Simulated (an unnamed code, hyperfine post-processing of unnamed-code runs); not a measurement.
# Knight shifts in Cu (Copper)

Aim: the contact shift that conduction electrons give to the nuclei of Cu (Copper), and how far it is converged.

**The experiment.** The 63Cu shift is 2380 ppm, in “Spin and orbital magnetic response in metals: susceptibility and NMR shifts” (2007; arXiv:0707.1531), quoting earlier work.

Main program and level: unnamed code; DFT, PBE, plane-wave PAW, default files (PAW set soft_2), collinear spin, scalar-relativistic.

### 1. Set-up

The structure is cubic, space group Fm-3m (No. 225). Conventional cell: a = 3.615 Å, b = 3.615 Å, c = 3.615 Å, α = 90.00°, β = 90.00°, γ = 90.00°. Cu has 12 Cu at 2.56 Å nearest.

The cell is an entry of the Crystallography Open Database.

### 2. Applying a field to the spins

A field acting on the spins alone polarises the electrons at the Fermi level, and through exchange the cores. The spin density that this leaves at a nucleus gives the contact field (2μ₀/3) μB ρ_s, and its ratio to B is the isotropic contact shift K; the spin-dipolar anisotropy is not included. The field, 300 T, is far above laboratory fields so that the moment stands clear of numerical noise; it splits the spins by 35 meV, against a smearing of 100 meV. The net moment comes from states near the Fermi level, so the mesh must be dense.

Input file input.yaml:

```yaml
crystal:
  lattice:
    - [0.0, 1.8075, 1.8075]
    - [1.8075, 0.0, 1.8075]
    - [1.8075, 1.8075, 0.0]
  atoms:
    - { symbol: Cu, position: [0.0, 0.0, 0.0] }
kpoints:
  mp_grid: { grid: [31, 31, 31] }
scf:
  lower_state_search: "off"
  occupations: { method: fermi_dirac, width: 0.1 }
  convergence: { dr2_threshold: 1.0e-10 }
hamiltonian:
  xc: pbe
output:
  efg: { contact_densities: true, quadrupole_moments_barn: { Cu: -0.22 } }
  forces: true
  dos: { de: 0.02 }
  write_density: true
  write_potential: true
  elf: true
  volumetric_format: npy
magnetization:
  spin_polarized: true
  magnetic_field: 300
```

Started as:

```bash
> dft run input.yaml --threads 2 --pin off --max-ram 4096MiB --backend cpu --events-out ev --progress --plain --runs-dir out
```

Numbers of over 12 decimals in the logs are rounded to 6 here.

Output:

```text
[a pick of lines, long numbers rounded; other set-up, energy and force rows are left out]
Functional definition: PBE
Basis set: ecut = 420 eV, 259 PW (Γ), exchange–correlation on 36×36×36 points (8 copies of the dense FFT grid, shifted against one another)
Symmetry: 48 space group operations
k-points: 816 of 29791
SCF iter   1: F=—  HF=-6626.094810 eV  |F-HF|=—  |Δ(HF+E_count)|=         —  Δρ=1.32e-1 (↑1.30e-1 ↓1.32e-1)  dr2=4.97e0  dr2_m=1.03e-4  M=0.008 μB ∫|m|=0.008 μB  β_m=1.00  ethr=3.10e-3  ⟨swp⟩=5.3  Hψ=111848  notcnv=0
preconditioner: auto → none  [metal: Δε(μ)=0.004 eV  Ē_g=15.862 eV  σ=0.100 eV  W_gap=0.01  n_scr=0 (ndim 8)  ℏωp=35.8 eV  f_vac=0.000  D(μ)=0.46/eV (n_scr^D=0)]
SCF iter   2: F=—  HF=-6625.097702 eV  |F-HF|=—  |Δ(HF+E_count)|=   9.97e-1  Δρ=6.54e-2 (↑6.54e-2 ↓2.05e-2)  dr2=2.27e-1  dr2_m=1.18e-1  M=0.418 μB ∫|m|=0.418 μB  ethr=3.10e-3  ⟨swp⟩=2.8  Hψ=61133  notcnv=0  defer=141
SCF iter   3: F=—  HF=-6625.378501 eV  |F-HF|=—  |Δ(HF+E_count)|=         —  Δρ=7.10e-2 (↑2.23e-2 ↓7.10e-2)  dr2=3.44e-1  dr2_m=1.09e-1  M=0.053 μB ∫|m|=0.053 μB  β_m=0.30  ethr=1.20e-3  ⟨swp⟩=2.0  Hψ=41303  notcnv=0  defer=277
SCF iter   4: F=—  HF=-6625.228607 eV  |F-HF|=—  |Δ(HF+E_count)|=         —  Δρ=2.89e-2 (↑2.79e-2 ↓2.89e-2)  dr2=2.57e-1  dr2_m=3.76e-5  M=0.006 μB ∫|m|=0.006 μB  β_m=1.00  ethr=1.20e-3  ⟨swp⟩=5.4  Hψ=106627  notcnv=0
SCF iter   5: F=—  HF=-6625.192425 eV  |F-HF|=—  |Δ(HF+E_count)|=   3.62e-2  Δρ=7.24e-3 (↑7.08e-3 ↓7.24e-3)  dr2=6.81e-3  dr2_m=1.26e-6  M=0.006 μB ∫|m|=0.006 μB  β_m=0.30  ethr=1.20e-3  ⟨swp⟩=2.0  Hψ=42988  notcnv=0  defer=204
SCF iter   6: F=—  HF=-6625.182404 eV  |F-HF|=—  |Δ(HF+E_count)|=   1.00e-2  Δρ=5.68e-3 (↑5.68e-3 ↓5.62e-3)  dr2=1.24e-2  dr2_m=1.30e-7  M=0.006 μB ∫|m|=0.006 μB  β_m=1.00  ethr=3.58e-5  ⟨swp⟩=2.0  Hψ=45286  notcnv=0  defer=204
SCF iter   7: F=—  HF=-6625.178454 eV  |F-HF|=—  |Δ(HF+E_count)|=   3.95e-3  Δρ=8.61e-4 (↑8.32e-4 ↓8.61e-4)  dr2=1.80e-4  dr2_m=2.49e-8  M=0.006 μB ∫|m|=0.006 μB  β_m=0.30  ethr=3.58e-5  ⟨swp⟩=2.5  Hψ=35952  notcnv=0  defer=204
SCF iter   8: F=—  HF=-6625.178469 eV  |F-HF|=—  |Δ(HF+E_count)|=   1.47e-5  Δρ=7.38e-4 (↑7.32e-4 ↓7.38e-4)  dr2=1.38e-4  dr2_m=2.12e-9  M=0.006 μB ∫|m|=0.006 μB  β_m=1.00  ethr=9.47e-7  ⟨swp⟩=1.0  Hψ=23848  notcnv=0  defer=204
SCF iter   9: F=—  HF=-6625.178473 eV  |F-HF|=—  |Δ(HF+E_count)|=   4.02e-6  Δρ=6.98e-5 (↑6.98e-5 ↓5.86e-5)  dr2=1.03e-6  dr2_m=3.71e-9  M=0.006 μB ∫|m|=0.006 μB  β_m=1.00  ethr=7.25e-7  ⟨swp⟩=1.0  Hψ=22644  notcnv=0  defer=204
SCF iter  10: F=—  HF=-6625.178473 eV  |F-HF|=—  |Δ(HF+E_count)|=   3.10e-7  Δρ=5.10e-5 (↑5.10e-5 ↓4.15e-5)  dr2=5.67e-7  dr2_m=2.54e-9  M=0.006 μB ∫|m|=0.006 μB  β_m=1.00  ethr=5.43e-9  ⟨swp⟩=1.0  Hψ=22794  notcnv=0  defer=204
SCF iter  11: F=—  HF=-6625.178473 eV  |F-HF|=—  |Δ(HF+E_count)|=   1.52e-8  Δρ=8.46e-6 (↑1.62e-6 ↓8.46e-6)  dr2=7.11e-9  dr2_m=1.68e-9  M=0.006 μB ∫|m|=0.006 μB  β_m=1.00  ethr=2.98e-9  ⟨swp⟩=1.0  Hψ=22714  notcnv=0  defer=204
SCF iter  12: F=—  HF=-6625.178473 eV  |F-HF|=—  |Δ(HF+E_count)|=   4.84e-8  Δρ=4.27e-6 (↑1.66e-6 ↓4.27e-6)  dr2=4.13e-10  dr2_m=9.46e-10  M=0.006 μB ∫|m|=0.006 μB  β_m=1.00  ethr=3.74e-11  ⟨swp⟩=1.7  Hψ=30115  notcnv=0  defer=204
SCF iter  13: F=—  HF=-6625.178473 eV  |F-HF|=—  |Δ(HF+E_count)|=   2.88e-8  Δρ=3.44e-6 (↑1.10e-6 ↓3.44e-6)  dr2=3.48e-10  dr2_m=5.54e-10  M=0.006 μB ∫|m|=0.006 μB  β_m=0.30  ethr=2.17e-12  ⟨swp⟩=2.0  Hψ=38242  notcnv=0  defer=204
SCF iter  14: F=—  HF=-6625.178473 eV  |F-HF|=—  |Δ(HF+E_count)|=   1.88e-8  Δρ=3.46e-6 (↑2.87e-6 ↓3.46e-6)  dr2=2.03e-11  dr2_m=1.08e-9  M=0.006 μB ∫|m|=0.006 μB  β_m=0.65  ethr=1.83e-12  ⟨swp⟩=2.4  Hψ=37890  notcnv=0  defer=204
SCF iter  15: F=—  HF=-6625.178473 eV  |F-HF|=—  |Δ(HF+E_count)|=   2.17e-8  Δρ=6.82e-6 (↑2.07e-6 ↓6.82e-6)  dr2=5.04e-9  dr2_m=6.19e-10  M=0.006 μB ∫|m|=0.006 μB  β_m=0.56  ethr=1.00e-12  ⟨swp⟩=2.5  Hψ=41357  notcnv=0  defer=204
SCF iter  16: F=—  HF=-6625.178473 eV  |F-HF|=—  |Δ(HF+E_count)|=   1.09e-9  Δρ=4.00e-6 (↑4.00e-6 ↓2.12e-7)  dr2=1.08e-9  dr2_m=4.15e-10  M=0.006 μB ∫|m|=0.006 μB  β_m=0.57  ethr=1.00e-12  ⟨swp⟩=2.0  Hψ=38589  notcnv=0  defer=204
SCF iter  17: F=-6625.178473 eV  HF=-6625.178473 eV  |F-HF|=9.73e-11  |Δ(HF+E_count)|=  1.05e-10  Δρ=1.30e-6 (↑1.30e-6 ↓7.65e-8)  dr2=9.80e-11  dr2_m=5.02e-11  M=0.006 μB ∫|m|=0.006 μB  β_m=0.78  ethr=1.00e-12  ⟨swp⟩=4.0  Hψ=101902  notcnv=0
SCF iter  18: F=-6625.178473 eV  HF=-6625.178473 eV  |F-HF|=2.73e-12  |Δ(HF+E_count)|=  3.64e-12  Δρ=2.13e-7 (↑2.13e-7 ↓2.53e-8)  dr2=2.28e-12  dr2_m=1.54e-12  M=0.006 μB ∫|m|=0.006 μB  β_m=0.89  ethr=1.00e-12  ⟨swp⟩=3.6  Hψ=90682  notcnv=0
SCF iter  19: F=-6625.178473 eV  HF=-6625.178473 eV  |F-HF|=9.09e-13  |Δ(HF+E_count)|=  9.09e-13  Δρ=2.15e-8 (↑2.15e-8 ↓4.40e-9)  dr2=1.92e-14  dr2_m=1.79e-14  M=0.006 μB ∫|m|=0.006 μB  ethr=1.00e-12  ⟨swp⟩=3.0  Hψ=78533  notcnv=0
SCF converged after 19 iterations
Magnetization: 0.0063 μB (9.5031 up, 9.4969 down)
Absolute magnetization: 0.0063 μB (∫|ρ↑−ρ↓|, with the PAW one-centre terms)
Per-site moments (μB) at R_I (Å): [(0.00468942, 1.054429)]
Free energy (F): -6625.178473 eV
Fermi energy:    16.788449 eV
--- Forces (eV/Å), atoms counted from 1 ---
--- PAW observables at the nuclei: V_zz in 10²¹ V/m², potentials from the cell's mean, atoms counted from 1 ---
  atom   1  Cu V_zz =    +0.000000   η = 0.0000   by run symmetry: forbidden   C_q = -0.0000 MHz
            electrostatic potential = -3761.822193 V   contact ρ = 147562.076713 e/Å³   contact ρ_s (e/Å³): all electrons +0.062671, valence +0.071348
--- Band table (eV; the first three rows and the last of 1632) ---
  k-point 0 ↑: bands = ["-95.8304", "-53.1421", "-53.1421", "-53.1421", "7.3371", "13.7441", "13.7441", "13.7441", "14.5774", "14.5774", "39.3540", "41.8537", "41.8537", "41.8537"]
  k-point 1 ↑: bands = ["-95.8302", "-53.1432", "-53.1422", "-53.1422", "7.3751", "13.7358", "13.7516", "13.7516", "14.5743", "14.5743", "39.1770", "41.1610", "41.7150", "41.7150"]
  k-point 2 ↑: bands = ["-95.8298", "-53.1464", "-53.1427", "-53.1427", "7.4889", "13.7116", "13.7731", "13.7731", "14.5660", "14.5660", "38.3749", "40.3733", "41.3887", "41.3887"]
  k-point 815 ↓: bands = ["-95.7732", "-53.1764", "-53.1736", "-53.1447", "12.6541", "13.2016", "13.3245", "14.5745", "15.3317", "22.7580", "22.9901", "25.1369", "25.7285", "44.2445"]
```

Run time: 34 s. Hardware: 2 threads of Arm Neoverse N1, shared host; peak memory 0.53 GiB; 65 s of CPU time.

The moment is 0.00627 μB a cell, a spin susceptibility of 11.7 × 10⁻⁶ emu per mole of atoms. With 7.769 T for 1 e/Å³:

```tsv
site	nucleus	contact shift (ppm)	from valence states	rest (mostly cores)
Cu	63Cu	1620	1850	-225
```

The split depends on the files: semicore shells that they treat as valence count in the first part.

Spin density in the ac plane of the conventional cell at fractional y = 0.000, with atoms of Cu within 0.2 Å of it.

Ten even steps from '0' (0.03 × 1e-2 e/Å³) to '9' (1.17 × 1e-2 e/Å³), each cell a mean:
```
63000000000014
10000000000000
00000000000000
00000000000000
00000011000000
00000147300000
00000169400000
00000023100000
00000000000000
00000000000000
00000000000000
31000000000002
94000000000016
```
Columns run along a (3.6 Å), rows up along c (3.6 Å), edges of the conventional cell, whose origin can differ from the input's. Atoms in or near the plane, at fractional coordinates: Cu at (0.00, 0.00), Cu at (0.50, 0.50).

### 3. Is the response linear?

The shift is a ratio that holds only while the moment grows in step with the field, so the field is doubled.

input.yaml, as its differences from that of step 2:

```diff
@@ -18,9 +18,4 @@
   forces: true
-  dos: { de: 0.02 }
-  write_density: true
-  write_potential: true
-  elf: true
-  volumetric_format: npy
 magnetization:
   spin_polarized: true
-  magnetic_field: 300
+  magnetic_field: 600
```

Output:

```text
[a pick of lines, long numbers rounded; other set-up, energy and force rows are left out]
[...]
Basis set: ecut = 420 eV, 259 PW (Γ), exchange–correlation on 36×36×36 points (8 copies of the dense FFT grid, shifted against one another)
[... 1 set-up line as in the run before ...]
k-points: 816 of 29791
[...]
SCF converged after 18 iterations
Magnetization: 0.0125 μB (9.5063 up, 9.4937 down)
Absolute magnetization: 0.0125 μB (∫|ρ↑−ρ↓|, with the PAW one-centre terms)
Per-site moments (μB) at R_I (Å): [(0.00936437, 1.054429)]
Free energy (F): -6625.178636 eV
Fermi energy:    16.788694 eV
--- Forces (eV/Å), atoms counted from 1 ---
[...]
atom   1  Cu V_zz =    -0.000000   η = 0.0000   by run symmetry: forbidden   C_q = +0.0000 MHz
[...]
```

The job ended after 28 s (2 threads; peak memory 0.51 GiB; 54 s of CPU time).

The moment goes from 0.00627 to 0.0125 μB, a factor of 2.00, and the shift of Cu from 1620 to 1620 ppm. The response is linear on all sites, to 3 % of the larger of shift and valence part or 3 ppm; the largest move is -3 ppm, on Cu.

### 4. How settled the numbers are

Each row names what differs in the settings from the first run, the PAW files staying the same unless named (PBE, default files (PAW set soft_2), mesh 31×31×31, fermi dirac smearing of 0.1 eV, cutoff 420 eV, 300 T). Shifts in ppm; times on 2 threads of Arm Neoverse N1, shared host.

```tsv
run	time	χ_s (10⁻⁶ emu/mol)	Cu
first run	34 s	11.7	1620
fermi dirac 0.15 eV	30 s	11.3	1540
mesh 38×38×38	53 s	11.2	1540
fermi dirac 0.05 eV	29 s	13.0	1850
PBEsol	28 s	11.7	1620
2000 T	22 s	11.5	1590
```

### 5. Against experiment

```tsv
nucleus	measured total shift (ppm)	calculated spin part (ppm)
63Cu	2380	1620
```

### 6. Summary of results

```yaml
63cu_contact_shift: 1620 ppm
spin_susceptibility: 11.7 × 10⁻⁶ emu per mole of atoms
```

The spin part of the Knight shift is 1620 ppm on Cu in the first run. Against the measured 2380 ppm the spin part stands at 68 %, a figure no surer than the sampling error below. Widening the smearing to 0.15 eV changes the shift of Cu by -5 %. The finer mesh 38×38×38 changes the shift of Cu by -5 %; at least one site moves by over 5 %, so the first run is not converged in the mesh. Narrowing the smearing to 0.05 eV on the same mesh changes the shift of Cu by +14 %; a narrower smearing also needs a finer mesh, so this mixes a real change with noise. Another functional changes the shift of Cu by +0.1 % (PBEsol). Over the rows of this table on the first cell the shift spans 1540 to 1850 ppm on Cu. 1 further run of this session (failed, refused or on trial settings) is not shown. The orbital shift is left out; on d- and f-block metals such as Cu it can be large.

[Logs are printed without paths, hosts, clocks, repeated set-up lines and the standing remarks that a program may print on its own settings, such as how far it seeks lower states.]

[Hosts, paths, dates, database ids (printed as entryN), source tags and the programs' standing remarks are cut or masked in the printed files.]
